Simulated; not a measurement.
# PbSe (Clausthalite, Fm-3m): in-plane stress against strain, fitted and tested on a withheld row

System: PbSe (Clausthalite, Fm-3m), 1 Se and 1 Pb in the cell. From the study “PbSe (Clausthalite, Fm-3m) under biaxial strain in the (111) plane”.

Method: DFT LDA, scalar-relativistic, plane waves, PAW; PAW set soft_1. Settings shared by all rows: cutoff 420 eV, Gaussian occupations, smearing width 0.01 eV. Spin-orbit coupling is left out, which can matter for the heavy elements here. The PAW files were made for PBE; the program adapts parts of them to the functional of the run, but their partial waves stay those of PBE, an approximation that was not tested in this session. Only the zone centre was solved, so an instability at another wavevector cannot show here.

Stress is positive in compression; energies are extrapolated to zero smearing, and E0 is that at rest; imaginary frequencies occur in the series; the edges not held and the atoms are relaxed in each cell; all runs use 12×12×12 k points and Gaussian smearing of 0.01 eV.

Results; the value marked ? is withheld:

```
strain (%)  in-plane stress (GPa)
        -4                  3.296
        -3                  2.434
        -2                  1.573
        -1                  0.766
         0                  0.000
         1                 -0.747
         2                 -1.468
         3                 -2.152
         4                      ?
```

**Question.** Fit the rows given and predict the in-plane stress at strain = 4 %.

**Law.** Hooke's law makes the stress proportional to the strain at first, and higher-order elasticity bends the line, so a cubic is fitted; stress is positive in compression. In symbols, σ = c0 + c1 x + c2 x² + c3 x³, x in %, with in-plane stress in GPa.

**Fit.** Least squares on 8 rows gives c0 = -0.0047143, c1 = -0.76048, c2 = 0.015536 and c3 = -2.2222e-4.

```
strain (%)  computed      fit  computed − fit
        -4     3.296   3.3000         -0.0040
        -3     2.434   2.4225          0.0115
        -2     1.573   1.5802         -0.0072
        -1     0.766   0.7715         -0.0055
         0     0.000  -0.0047          0.0047
         1    -0.747  -0.7499          0.0029
         2    -1.468  -1.4653         -0.0027
         3    -2.152  -2.1523          0.0003
```

The slope at zero strain gives a biaxial modulus of −100 c1 = 76 GPa in the (111) plane.

**Prediction.** At strain = 4 % the law predicts -2.8123 GPa. The computed value is -2.797 GPa, 0.0153 above the prediction (0.5 % of it). The row lies beyond the fitted rows, so this is an extrapolation. The miss is 2.6 times the rms residual of the fit, 0.0058.

Wall times in the study that this comes from, which may hold more runs than are used here (LDA, PbSe, 2 atoms, cutoff 420 eV), all on 4 threads of AMD EPYC (Zen 3), shared host:

| run | k-mesh | runs | wall time |
| --- | --- | --- | --- |
| cell relaxation | 10×10×10 | 1 | 9.1 s |
| cell relaxation | 12×12×12 | 9 | 11 to 27 s each |
| DFPT phonons | 12×12×12 | 9 | 33 to 79 s each |

[Logs are printed without paths, hosts, clocks, repeated set-up lines and the standing remarks that a program may print on its own settings, such as how far it seeks lower states.]

[Hosts, paths, dates, database ids (printed as entryN), source tags and the programs' standing remarks are cut or masked in the printed files.]
